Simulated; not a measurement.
**The substitutional impurity Hf_Zn in KZnF3 (Pm-3m) at charge 0**

Aim: the structure, spin and electronic states of Hf_Zn in KZnF3 (Pm-3m) with charge 0. The model is a cell of 40 host atoms with 1 Zn taken out and 1 Hf put in.

Calculated with an electronic-structure code; plane-wave PAW DFT, PBEsol, r2SCAN and PBE; relaxation and single points of a defect supercell.

## Step 1: The starting structure

The cell holds 40 atoms: 8 K, 7 Zn, 24 F and 1 Hf. Cell: a = 8.104 Å, b = 8.104 Å, c = 8.104 Å, α = 90.0°, β = 90.0°, γ = 90.0°. It derives from KZnF3 (space group Pm-3m). Nearest the centre at fractional (0.750, 0.250, 0.250): Hf22 at 0.00 Å, F23 at 2.03 Å, F3 at 2.03 Å, F24 at 2.03 Å, F25 at 2.03 Å, F34 at 2.03 Å, F30 at 2.03 Å, K26 at 3.51 Å.

Structure file:

```xyz
40
Lattice="8.1038 0.0000 0.0000 0.0000 8.1038 0.0000 0.0000 0.0000 8.1038" Properties=species:S:1:pos:R:3 pbc="T T T"
K     0.0000    0.0000    0.0000
Zn    2.0260    2.0260    2.0260
F     0.0000    2.0260    2.0260
F     2.0260    0.0000    2.0260
F     2.0260    2.0260    0.0000
K     0.0000    0.0000    4.0519
Zn    2.0260    2.0260    6.0779
F     0.0000    2.0260    6.0779
F     2.0260    0.0000    6.0779
F     2.0260    2.0260    4.0519
K     0.0000    4.0519    0.0000
Zn    2.0260    6.0779    2.0260
F     0.0000    6.0779    2.0260
F     2.0260    4.0519    2.0260
F     2.0260    6.0779    0.0000
K     0.0000    4.0519    4.0519
Zn    2.0260    6.0779    6.0779
F     0.0000    6.0779    6.0779
F     2.0260    4.0519    6.0779
F     2.0260    6.0779    4.0519
K     4.0519    0.0000    0.0000
Hf    6.0779    2.0260    2.0260
F     4.0519    2.0260    2.0260
F     6.0779    0.0000    2.0260
F     6.0779    2.0260    0.0000
K     4.0519    0.0000    4.0519
Zn    6.0779    2.0260    6.0779
F     4.0519    2.0260    6.0779
F     6.0779    0.0000    6.0779
F     6.0779    2.0260    4.0519
K     4.0519    4.0519    0.0000
Zn    6.0779    6.0779    2.0260
F     4.0519    6.0779    2.0260
F     6.0779    4.0519    2.0260
F     6.0779    6.0779    0.0000
K     4.0519    4.0519    4.0519
Zn    6.0779    6.0779    6.0779
F     4.0519    6.0779    6.0779
F     6.0779    4.0519    6.0779
F     6.0779    6.0779    4.0519
```

Screening for the image-charge correction: ε∞ = 2.43, ε0 = 9.94, computed on the host (DFPT, PBEsol).

The cell's shortest repeat is 8.1 Å.

## Step 2: Geometry, PBEsol

Random displacements of about 0.03 Å break the site symmetry at the start, so that the relaxation can reach a distorted minimum if there is one. Forces are taken at one point at (¼, ¼, ¼).

A first try with fixed occupations did not converge (100 cycles in all, 62 s). This run has a Fermi–Dirac width of 0.01 eV.

q0.relax_smeared/input.yaml

```yaml
crystal:
  lattice:
    - [4.0519145, 0.0, 0.0]
    - [0.0, 4.0519145, 0.0]
    - [0.0, 0.0, 4.0519145]
  atoms:
    - { symbol: K, position: [0.0, 0.0, 0.0] }
    - { symbol: Zn, position: [0.5, 0.5, 0.5] }
    - { symbol: F, position: [0.0, 0.5, 0.5] }
    - { symbol: F, position: [0.5, 0.0, 0.5] }
    - { symbol: F, position: [0.5, 0.5, 0.0] }
  supercell: [2, 2, 2]
  defects: [{ substitution: { at: 21, symbol: Hf } }]
basis:
  ecutwfc: 420
  xc_grid: 2
hamiltonian:
  xc: pbesol
kpoints:
  mp_grid: { grid: [1, 1, 1], shift: [0.25, 0.25, 0.25] }
scf:
  occupations: { method: fermi_dirac, width: 0.01 }
  max_iter: 100
output:
  forces: true
  charged_corrections: { epsilon: 2.43, static_epsilon: 9.94 }
relax:
  f_tol: 0.02
  max_steps: 80
  random_displacement: { amplitude: 0.03, seed: 9064 }
checkpoint:
  write: "../q0.relax_smeared.run"
  compress: false
  write_wavefunctions: true
  write_every: 100000
```

The run is started by

```console
$ dft run input.yaml --threads 2 --pin off --max-ram 3768MiB --backend cpu --events-out ev --progress --plain --runs-dir out
```

Numbers of over 12 decimals in the logs are rounded to 6 here.

The log of the run:

```text
[... repeated set-up lines and file paths are left out, and long positions are rounded to six places ...]
Engine: dft, aarch64-unknown-linux-gnu
Pseudopotentials: kind: paw
Pseudopotential: K, paw, valence charge 9, recommended cutoff 420 eV (normal), K.paw
Pseudopotential: Zn, paw, valence charge 12, recommended cutoff 420 eV (normal), Zn.paw
Pseudopotential: F, paw, valence charge 7, recommended cutoff 420 eV (normal), F.paw
Pseudopotential: Hf, paw, valence charge 26, recommended cutoff 420 eV (normal), Hf.paw
Functional definition: PBEsol
  exchange = pbesol_x
  correlation = pbesol_c
Crystal: 40 atoms, lattice volume = 532.195 Å³
Basis set: ecut = 420 eV, 10395 PW (Γ), exchange–correlation on 120×120×120 points (8 copies of the dense FFT grid, shifted against one another)
Bands: 215, of which v1, the nominal top of the filled ones, is band 175 counted from 1 (174 counted from 0)
Symmetry: 1 space group operations
k-points: 1
Non-local potential: K, projectors of the file, l = 0: 3, l = 1: 2, l = 2: 2
Non-local potential: Zn, projectors of the file, l = 0: 2, l = 1: 2, l = 2: 3, l = 3: 1
Non-local potential: F, projectors of the file, l = 0: 2, l = 1: 2, l = 2: 1
Non-local potential: Hf, projectors of the file, l = 0: 3, l = 1: 2, l = 2: 2, l = 3: 3
PAW form: soft (Blöchl's): semilocal exchange-correlation on the pseudo side does not see the compensation charge
PAW frozen core: K, regenerated for the run's functional, and the local potential with it (the file was generated under x = pbe(κ = 0.804, μ = 0.219515), c = pbe(β = 0.066725))
PAW frozen core: Zn, regenerated for the run's functional, and the local potential with it (the file was generated under x = pbe(κ = 0.804, μ = 0.219515), c = pbe(β = 0.066725))
PAW frozen core: F, regenerated for the run's functional, and the local potential with it (the file was generated under x = pbe(κ = 0.804, μ = 0.219515), c = pbe(β = 0.066725))
PAW frozen core: Hf, regenerated for the run's functional, and the local potential with it (the file was generated under x = pbe(κ = 0.804, μ = 0.219515), c = pbe(β = 0.066725))
PAW one-centre angular grid: K, 110 points (default); XC on 64 Gauss nodes
PAW one-centre angular grid: Zn, 590 points (default); XC on 64 Gauss nodes
PAW one-centre angular grid: F, 110 points (default); XC on 64 Gauss nodes
PAW one-centre angular grid: Hf, 590 points (default); XC on 64 Gauss nodes
Initial density: superposition of atomic densities (neutral atoms: chi_scale 0, normalization atom), corrected by the library's trained network
Initial wavefunctions: pseudopotential atomic-orbital guess
Functional: x = pbesol(κ = 0.804, μ = 0.123457), c = pbesol(β = 0.046)
SCF iter   1: F=—  HF=-69937.955930 eV  |F-HF|=—  |Δ(HF+E_count)|=         —  Δρ=2.83e-2  dr2=9.07e0  ethr=1.77e-3  ⟨swp⟩=6.0  Hψ=850  notcnv=0  defer=10
preconditioner: auto → LDOS  [metal: Δε(μ)=0.016 eV  Ē_g=15.851 eV  σ=0.010 eV  W_gap=0.38  n_scr=146 (ndim 8)  ℏωp=29.1 eV  f_vac=0.049  D(μ)=87.81/eV (n_scr^D=1418)  β→1.0]
SCF iter   2: F=—  HF=-69937.877766 eV  |F-HF|=—  |Δ(HF+E_count)|=   7.82e-2  Δρ=2.42e-2  dr2=2.69e0  ethr=1.77e-3  ⟨swp⟩=2.0  Hψ=359  notcnv=0  defer=31
SCF iter   3: F=—  HF=-69937.452134 eV  |F-HF|=—  |Δ(HF+E_count)|=   4.26e-1  Δρ=9.03e-3  dr2=1.22e0  ethr=7.69e-4  ⟨swp⟩=2.0  Hψ=334  notcnv=0  defer=31
SCF iter   4: F=—  HF=-69937.317616 eV  |F-HF|=—  |Δ(HF+E_count)|=   1.35e-1  Δρ=6.35e-3  dr2=6.50e-1  ethr=3.47e-4  ⟨swp⟩=2.0  Hψ=193  notcnv=0  defer=31
SCF iter   5: F=—  HF=-69937.548628 eV  |F-HF|=—  |Δ(HF+E_count)|=   2.31e-1  Δρ=2.24e-2  dr2=7.88e0  ethr=1.86e-4  ⟨swp⟩=3.0  Hψ=297  notcnv=0  defer=31  recentre
SCF iter   6: F=—  HF=-69937.471760 eV  |F-HF|=—  |Δ(HF+E_count)|=   7.69e-2  Δρ=2.15e-2  dr2=7.11e0  ethr=1.86e-4  ⟨swp⟩=1.0  Hψ=248  notcnv=0  defer=31
SCF iter   7: F=—  HF=-69937.278072 eV  |F-HF|=—  |Δ(HF+E_count)|=   1.94e-1  Δρ=3.79e-3  dr2=9.42e-2  ethr=1.86e-4  ⟨swp⟩=2.0  Hψ=194  notcnv=0  defer=31
SCF iter   8: F=—  HF=-69937.272486 eV  |F-HF|=—  |Δ(HF+E_count)|=   5.59e-3  Δρ=1.93e-3  dr2=3.77e-2  ethr=2.69e-5  ⟨swp⟩=1.0  Hψ=248  notcnv=0  defer=31
SCF iter   9: F=—  HF=-69937.271472 eV  |F-HF|=—  |Δ(HF+E_count)|=   1.01e-3  Δρ=1.46e-3  dr2=3.68e-2  ethr=1.08e-5  ⟨swp⟩=2.0  Hψ=190  notcnv=0  defer=31
SCF iter  10: F=—  HF=-69937.272678 eV  |F-HF|=—  |Δ(HF+E_count)|=   1.21e-3  Δρ=2.05e-3  dr2=8.56e-2  ethr=1.05e-5  ⟨swp⟩=2.0  Hψ=190  notcnv=0  defer=31  recentre
SCF iter  11: F=—  HF=-69937.271105 eV  |F-HF|=—  |Δ(HF+E_count)|=   1.57e-3  Δρ=3.07e-4  dr2=9.75e-4  ethr=1.05e-5  ⟨swp⟩=1.0  Hψ=184  notcnv=0  defer=31
SCF iter  12: F=—  HF=-69937.271947 eV  |F-HF|=—  |Δ(HF+E_count)|=   8.42e-4  Δρ=3.66e-4  dr2=7.49e-4  ethr=2.79e-7  ⟨swp⟩=2.0  Hψ=257  notcnv=0  defer=31
SCF iter  13: F=—  HF=-69937.271933 eV  |F-HF|=—  |Δ(HF+E_count)|=   1.38e-5  Δρ=3.15e-4  dr2=1.20e-3  ethr=2.14e-7  ⟨swp⟩=1.0  Hψ=184  notcnv=0  defer=31
SCF iter  14: F=—  HF=-69937.271916 eV  |F-HF|=—  |Δ(HF+E_count)|=   1.72e-5  Δρ=1.95e-4  dr2=5.34e-4  ethr=2.14e-7  ⟨swp⟩=1.0  Hψ=184  notcnv=0  defer=31
SCF iter  15: F=—  HF=-69937.271913 eV  |F-HF|=—  |Δ(HF+E_count)|=   2.85e-6  Δρ=1.59e-4  dr2=2.26e-4  ethr=1.53e-7  ⟨swp⟩=1.0  Hψ=184  notcnv=0  defer=31
SCF iter  16: F=—  HF=-69937.271908 eV  |F-HF|=—  |Δ(HF+E_count)|=   4.88e-6  Δρ=9.01e-5  dr2=1.02e-4  ethr=6.45e-8  ⟨swp⟩=1.0  Hψ=184  notcnv=0  defer=31
SCF iter  17: F=-69937.271898 eV  HF=-69937.271906 eV  |F-HF|=8.81e-6  |Δ(HF+E_count)|=   1.87e-6  Δρ=2.48e-5  dr2=9.77e-6  ethr=2.86e-9  ⟨swp⟩=2.0  Hψ=578  notcnv=0
SCF 1 converged in 17 iterations: F = -69937.271898 eV  dr2 = 9.77e-6
  greatest PAW one-centre occupation: 0.999 electrons in one spin orbital (limit 2), on the Hf atom at site 21 (counted from 0), in its partial waves of l = 3
relax step   1: F+E_penalty+E_count = -69937.27189767 eV  Δ(F+E_penalty+E_count) = +0.000e0 eV  max|allowed force component| = 1.090e0 eV/Å  Δτ_max = 0.0000 Å  (17 SCF iters, dr2 threshold 1.00e-5 eV, accepted)
[... the SCF cycles and remarks between the steps are left out from here to the last step ...]
relax step   2: F+E_penalty+E_count = -69938.01650565 eV  Δ(F+E_penalty+E_count) = -7.446e-1 eV  max|allowed force component| = 9.849e-1 eV/Å  Δτ_max = 0.1944 Å  (10 SCF iters, dr2 threshold 7.43e-5 eV, accepted)
relax step   3: F+E_penalty+E_count = -69938.13915058 eV  Δ(F+E_penalty+E_count) = -1.226e-1 eV  max|allowed force component| = 3.538e-1 eV/Å  Δτ_max = 0.0691 Å  (7 SCF iters, dr2 threshold 6.06e-5 eV, accepted)
[...]
relax step   7: F+E_penalty+E_count = -69938.31178689 eV  Δ(F+E_penalty+E_count) = -7.190e-2 eV  max|allowed force component| = 2.503e-1 eV/Å  Δτ_max = 0.1081 Å  (5 SCF iters, dr2 threshold 2.78e-5 eV, accepted)
relax step   8: F+E_penalty+E_count = -69938.43979462 eV  Δ(F+E_penalty+E_count) = -1.280e-1 eV  max|allowed force component| = 3.463e-1 eV/Å  Δτ_max = 0.1916 Å  (7 SCF iters, dr2 threshold 6.26e-5 eV, accepted)
relax step   9: F+E_penalty+E_count = -69938.49194233 eV  Δ(F+E_penalty+E_count) = -5.215e-2 eV  max|allowed force component| = 8.737e-2 eV/Å  Δτ_max = 0.1051 Å  (6 SCF iters, dr2 threshold 1.00e-4 eV, accepted)
relax step  10: F+E_penalty+E_count = -69938.49413367 eV  Δ(F+E_penalty+E_count) = -2.191e-3 eV  max|allowed force component| = 1.558e-2 eV/Å  Δτ_max = 0.0369 Å  (7 SCF iters, dr2 threshold 4.86e-7 eV, accepted)
iter 1 solved again at ethr=3.61e-11 eV; its pass at ethr=3.10e-3 eV (dr2=1.26e-7 eV) is discarded
SCF iter   1: F=—  HF=-69938.494128 eV  |F-HF|=—  |Δ(HF+E_count)|=         —  Δρ=5.16e-6  dr2=1.26e-7  ethr=3.61e-11  ⟨swp⟩=2.0  Hψ=601  notcnv=0  defer=34
SCF iter   2: F=-69938.494134 eV  HF=-69938.494134 eV  |F-HF|=2.27e-8  |Δ(HF+E_count)|=   5.41e-6  Δρ=2.86e-6  dr2=5.57e-8  ethr=2.86e-11  ⟨swp⟩=2.0  Hψ=749  notcnv=0
SCF 11 converged in 2 iterations: F = -69938.494134 eV  dr2 = 5.57e-8
relax step  11: F+E_penalty+E_count = -69938.49413369 eV  Δ(F+E_penalty+E_count) = -1.727e-8 eV  max|allowed force component| = 1.558e-2 eV/Å  Δτ_max = 0.0000 Å  (2 SCF iters, accepted)
NSCF: frozen V_eff on 1 k-points
the band table was solved once a step of the walk had ended and its energy, with any forces and stress, was formed, with the checks that follow a solve (867 applications of the Hamiltonian). They found nothing against the state; [...]
SCF converged after 2 iterations
Free energy (F): -69938.494134 eV
Harris-Foulkes:  -69938.494134 eV  (|F-HF|=2.27e-8)
Internal energy: -69938.494134 eV  (E = F + TS)
E sigma→0 (E₀):  -69938.494134 eV
Fermi energy:    9.468700 eV
--- Per-component energies (eV) ---
  E_band       = -1396.670124
  E_kinetic    = 8337.313822
  E_local      = -37777.060657  (includes V_loc(G=0)·N_el)
  E_nonlocal   = 5009.454961
  E_hartree    = 15331.914484
  E_xc         = -4201.476883
  E_vxc        = -4377.054944  (∫ρ·V_xc dr)
  E_paw        = -30136.290862  (= ΣΔE_a)
  E_vpaw       = -3253.197280  (= ΣTr[D̂ρ^β])
  E_aug_tail   = 0.045905  (compensation charges beyond the density's cutoff)
  E_ewald      = -26511.109184
  E_core_change = 8.714281  (= ΣΔE_core)
  E_smearing   = -0.000000  (= −TS)
  E_closure    = -0.000000  (closes the sum)
  Σ components = -69938.494134   (vs F -69938.494134, Δ=0.00e0)
--- Forces (eV/Å), atoms counted from 1 ---
  atom   1  K      0.00118252    -0.00036764     0.00265138
  atom   2  Zn     0.00013139     0.00114794    -0.00087386
  atom   3  F     -0.01558703    -0.00323270     0.00278819
  atom   4  F      0.00192395    -0.00142373     0.00228181
  atom   5  F      0.00196843    -0.00142947    -0.00309921
  atom   6  K     -0.00095735    -0.00205061     0.00016764
  atom   7  Zn     0.00006255     0.00022999     0.00227865
  atom   8  F     -0.00091749     0.00054801     0.00095651
  atom   9  F     -0.00121600     0.00263016     0.00007520
  atom  10  F     -0.00183085     0.00068225     0.00270103
  atom  11  K     -0.00092020     0.00050206    -0.00121134
  atom  12  Zn    -0.00181505    -0.00051603    -0.00126075
  atom  13  F     -0.00394749     0.00246033     0.00153212
  atom  14  F     -0.00162250     0.00153638    -0.00193573
  atom  15  F      0.00118407    -0.00071120     0.00363179
  atom  16  K     -0.00115425     0.00286440     0.00436439
  atom  17  Zn    -0.00082126    -0.00027236     0.00108154
  atom  18  F     -0.00378237    -0.00075108     0.00055698
  atom  19  F      0.00024752    -0.00256047    -0.00034518
  atom  20  F      0.00056967    -0.00101326    -0.00417201
  atom  21  K      0.00037637    -0.00234610    -0.00290192
  atom  22  Hf     0.00464839    -0.00183557    -0.00884484
  atom  23  F      0.01038569     0.00073593    -0.00006496
  atom  24  F     -0.00403454     0.01510276     0.00068824
  atom  25  F     -0.00185194     0.00153374     0.00919568
  atom  26  K      0.00054783     0.00226721     0.00065329
  atom  27  Zn     0.00144576    -0.00015133     0.00138927
  atom  28  F      0.00089643     0.00152698    -0.00114404
  atom  29  F     -0.00175283    -0.00144430    -0.00066480
  atom  30  F      0.00106763    -0.00073566    -0.00255382
  atom  31  K      0.00196089     0.00037125    -0.00182973
  atom  32  Zn     0.00168201     0.00080672     0.00018801
  atom  33  F      0.00179765    -0.00298529    -0.00085222
  atom  34  F      0.00512587    -0.01094735     0.00015574
  atom  35  F     -0.00072618    -0.00293166     0.00287814
  atom  36  K     -0.00092001    -0.00114505    -0.00244989
  atom  37  Zn     0.00213183     0.00237048     0.00027976
  atom  38  F      0.00296797    -0.00076660    -0.00133208
  atom  39  F      0.00240769     0.00104844    -0.00205699
  atom  40  F     -0.00097996     0.00120613    -0.00292278
  max |Σ_I F_I| component: 1.25e-4 eV/Å
--- Band table (eV) ---
  k-point 0: bands = ["-56.5871", "-25.7203", "-25.7089", "-25.7031", [... 207 left out ...] "15.5035", "15.5549", "15.6634", "15.6878"]
--- Relaxed structure (11 steps of the walk, 11 accepted, 0 SCFs on fresh bases) ---
  F+E_penalty+E_count = -69938.49413369 eV   max|allowed force component| = 1.558e-2 eV/Å
  atoms:
    - { symbol: K, position: [0.019291, -0.014316, -0.018542] }
    - { symbol: Zn, position: [0.250045, 0.249511, 0.250194] }
    - { symbol: F, position: [-0.013893, 0.302135, 0.211284] }
    - { symbol: F, position: [0.212500, 0.003664, 0.248023] }
    - { symbol: F, position: [0.283851, 0.248349, 0.003793] }
    - { symbol: K, position: [0.016237, -0.020282, 0.512990] }
    - { symbol: Zn, position: [0.250098, 0.249512, 0.750140] }
    - { symbol: F, position: [-0.004704, 0.251023, 0.785715] }
    - { symbol: F, position: [0.250946, -0.000266, 0.749636] }
    - { symbol: F, position: [0.216261, 0.250788, 0.496576] }
    - { symbol: K, position: [0.014032, 0.518590, -0.020859] }
    - { symbol: Zn, position: [0.250117, 0.749558, 0.250233] }
    - { symbol: F, position: [-0.004542, 0.711594, 0.252680] }
    - { symbol: F, position: [0.287591, 0.495401, 0.252438] }
    - { symbol: F, position: [0.249382, 0.750725, 0.000146] }
    - { symbol: K, position: [0.012640, 0.510933, 0.512751] }
    - { symbol: Zn, position: [0.250091, 0.749531, 0.750232] }
    - { symbol: F, position: [-0.000314, 0.750211, 0.747801] }
    - { symbol: F, position: [0.249335, 0.499309, 0.750803] }
    - { symbol: F, position: [0.250727, 0.748436, 0.500318] }
    - { symbol: K, position: [0.487590, -0.011859, -0.012408] }
    - { symbol: Hf, position: [0.750034, 0.249509, 0.250212] }
    - { symbol: F, position: [0.513997, 0.196900, 0.289027] }
    - { symbol: F, position: [0.799098, 0.012063, 0.214479] }
    - { symbol: F, position: [0.700840, 0.277889, 0.011816] }
    - { symbol: K, position: [0.486239, -0.019741, 0.521224] }
    - { symbol: Zn, position: [0.750045, 0.249464, 0.750162] }
    - { symbol: F, position: [0.504863, 0.247807, 0.714456] }
    - { symbol: F, position: [0.748440, 0.003627, 0.778088] }
    - { symbol: F, position: [0.799487, 0.221078, 0.488475] }
    - { symbol: K, position: [0.483915, 0.519422, -0.012351] }
    - { symbol: Zn, position: [0.750121, 0.749475, 0.250208] }
    - { symbol: F, position: [0.504796, 0.787420, 0.247694] }
    - { symbol: F, position: [0.700721, 0.486886, 0.285804] }
    - { symbol: F, position: [0.750009, 0.721465, 0.003853] }
    - { symbol: K, position: [0.480814, 0.513427, 0.518988] }
    - { symbol: Zn, position: [0.750079, 0.749435, 0.750229] }
    - { symbol: F, position: [0.500505, 0.748841, 0.752694] }
    - { symbol: F, position: [0.751676, 0.495317, 0.722445] }
    - { symbol: F, position: [0.750314, 0.777539, 0.496582] }
```

Wall time 1.8 min (2 threads of Arm Neoverse V2, shared host); peak memory 1 GiB; 3.4 min of CPU time.

Step by step:

```
step  energy less that of the first step (eV)  largest force component (eV/Å)
   1                                   0.0000                          1.0903
   2                                  -0.7446                          0.9849
   3                                  -0.8673                          0.3538
   4                                  -0.8957                          0.0895
   5                                  -0.9196                          0.0871
   6                                  -0.9680                          0.1712
   7                                  -1.0399                          0.2503
   8                                  -1.1679                          0.3463
   9                                  -1.2200                          0.0874
  10                                  -1.2222                          0.0156
  11                                  -1.2222                          0.0156
```

The atoms that moved most (Å, from the sites as typed, ahead of the random displacement, the mean shift of all atoms taken out):

```
atom      dx      dy      dz  length
  F3  -0.113   0.426  -0.315   0.542
 F23   0.113  -0.426   0.315   0.542
 F34  -0.400  -0.102   0.289   0.504
 F24   0.397   0.102  -0.289   0.502
 F30   0.400  -0.230  -0.095   0.472
 F25  -0.399   0.230   0.094   0.470
 F33   0.038   0.307  -0.020   0.310
 F13  -0.037  -0.307   0.020   0.310
```

The relaxed structure:

```xyz
40
Lattice="8.1038 0.0000 0.0000 0.0000 8.1038 0.0000 0.0000 0.0000 8.1038" Properties=species:S:1:pos:R:3 pbc="T T T"
K     0.1563   -0.1160   -0.1503
Zn    2.0263    2.0220    2.0275
F    -0.1126    2.4485    1.7122
F     1.7221    0.0297    2.0099
F     2.3003    2.0126    0.0307
K     0.1316   -0.1644    4.1572
Zn    2.0268    2.0220    6.0790
F    -0.0381    2.0342    6.3673
F     2.0336   -0.0022    6.0749
F     1.7525    2.0323    4.0242
K     0.1137    4.2026   -0.1690
Zn    2.0269    6.0743    2.0278
F    -0.0368    5.7666    2.0477
F     2.3306    4.0146    2.0457
F     2.0209    6.0837    0.0012
K     0.1024    4.1405    4.1552
Zn    2.0267    6.0741    6.0798
F    -0.0025    6.0796    6.0600
F     2.0206    4.0463    6.0844
F     2.0319    6.0652    4.0545
K     3.9513   -0.0961   -0.1006
Hf    6.0781    2.0220    2.0277
F     4.1653    1.5956    2.3422
F     6.4758    0.0978    1.7381
F     5.6795    2.2520    0.0958
K     3.9404   -0.1600    4.2239
Zn    6.0782    2.0216    6.0792
F     4.0913    2.0082    5.7898
F     6.0652    0.0294    6.3055
F     6.4789    1.7916    3.9585
K     3.9216    4.2093   -0.1001
Zn    6.0789    6.0736    2.0276
F     4.0908    6.3811    2.0073
F     5.6785    3.9456    2.3161
F     6.0779    5.8466    0.0312
K     3.8964    4.1607    4.2058
Zn    6.0785    6.0733    6.0797
F     4.0560    6.0685    6.0997
F     6.0915    4.0140    5.8546
F     6.0804    6.3010    4.0242
```

The largest force component ends at 0.0156 eV/Å, within the tolerance of 0.02 eV/Å. The energy fell by 1.22 eV, counted from the randomly displaced start.

Neighbours of Hf22 at the end:

```csv
atom,distance (Å)
F23,1.985
F3,1.985
F30,1.985
F34,1.986
F25,1.986
F24,1.986
K21,3.680
K16,3.680
K31,3.737
K6,3.737
```

(Part 1 of 2 ends here.)

[Logs are printed without paths, hosts, clocks, repeated set-up lines and the standing remarks that a program may print on its own settings, such as how far it seeks lower states.]

[Hosts, paths, dates, database ids (printed as entryN), source tags and the programs' standing remarks are cut or masked in the printed files.]

[A defect's name tells the site on which it was built; relaxed atoms can leave that site.]

[For some hosts the program warned that the k-mesh of the response run may be too coarse for force constants and the static dielectric constant; such warnings are not shown here.]
